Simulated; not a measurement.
Below: the absorbance of the free sheet against photon energy of MoS2 (model structure).

Level of theory: DFT, PBEsol, plane-wave PAW, default files, scalar-relativistic, independent-particle optical response without local fields. Settings: response mesh 18×18×1, line width 0.1 eV, cutoff 420 eV, fixed occupations, geometry relaxed. Values taken over the cell's volume include its vacuum. Excitons and phonon-assisted transitions are missing, and so are local fields; PBEsol gaps are as a rule too small, which pulls the onset down and the polarisability up.

Absorbance of the free sheet, E ∥ x or y against photon energy; read off at these points:

photon energy (eV), absorbance of the free sheet, E ∥ x or y (%) and a bar:
```
    1.250        0.0 
    1.500        0.0 
    1.750        3.9 ####
    2.000        4.5 #####
    2.250        4.9 #####
    2.500       10.0 ##########
    2.750       25.8 ###########################
    2.850       28.8 ##############################
    3.000       20.9 ######################
    3.250       12.0 ############
    3.500       16.8 #################
    3.550       17.0 ##################
    3.750       14.9 ################
    4.000       13.7 ##############
    4.250       17.8 ##################
    4.350       18.9 ####################
    4.500       16.8 #################
    4.750       14.8 ###############
    5.000       15.8 ################
    5.100       17.1 ##################
    5.250       14.1 ###############
    5.500       11.0 ###########
    5.750       14.8 ###############
    6.000       15.3 ################
    6.250       16.3 #################
    6.300       16.5 #################
    6.500        9.8 ##########
    6.750       10.3 ###########
    7.000       10.2 ###########
    7.250        6.8 #######
    7.500        8.8 #########
    7.750        9.3 ##########
    8.000        3.6 ####
    8.250        4.7 #####
    8.500        4.3 ####
    8.750        7.0 #######
    9.000        9.6 ##########
    9.250        8.9 #########
    9.500       10.4 ###########
    9.750        9.1 #########
   10.000       12.1 #############
```

**Question.** What are the main numbers here, and why do they look so?

Light drives vertical transitions, so the absorption sets in only above the least direct gap, 1.68 eV, apart from the broadening. The most distinct maxima of the absorbance of the free sheet, E ∥ x or y lie at 2.85, 4.35, 6.30 and 7.70 eV, the highest at 2.85 eV. It passes 3 % of its top at 1.65 eV.

Measured cost: 13 s on 4 threads of Intel Xeon Platinum 8375C at 2.90GHz (Ice Lake), shared host (SCF and optical response, PBEsol, MoS2, 3 atoms, k-mesh 10×10×1, cutoff 420 eV, dense mesh 18×18×1).

[Logs are printed without paths, hosts, clocks, repeated set-up lines and the standing remarks that a program may print on its own settings, such as how far it seeks lower states.]

[Hosts, paths, dates, database ids (printed as entryN), source tags and the programs' standing remarks are cut or masked in the printed files.]
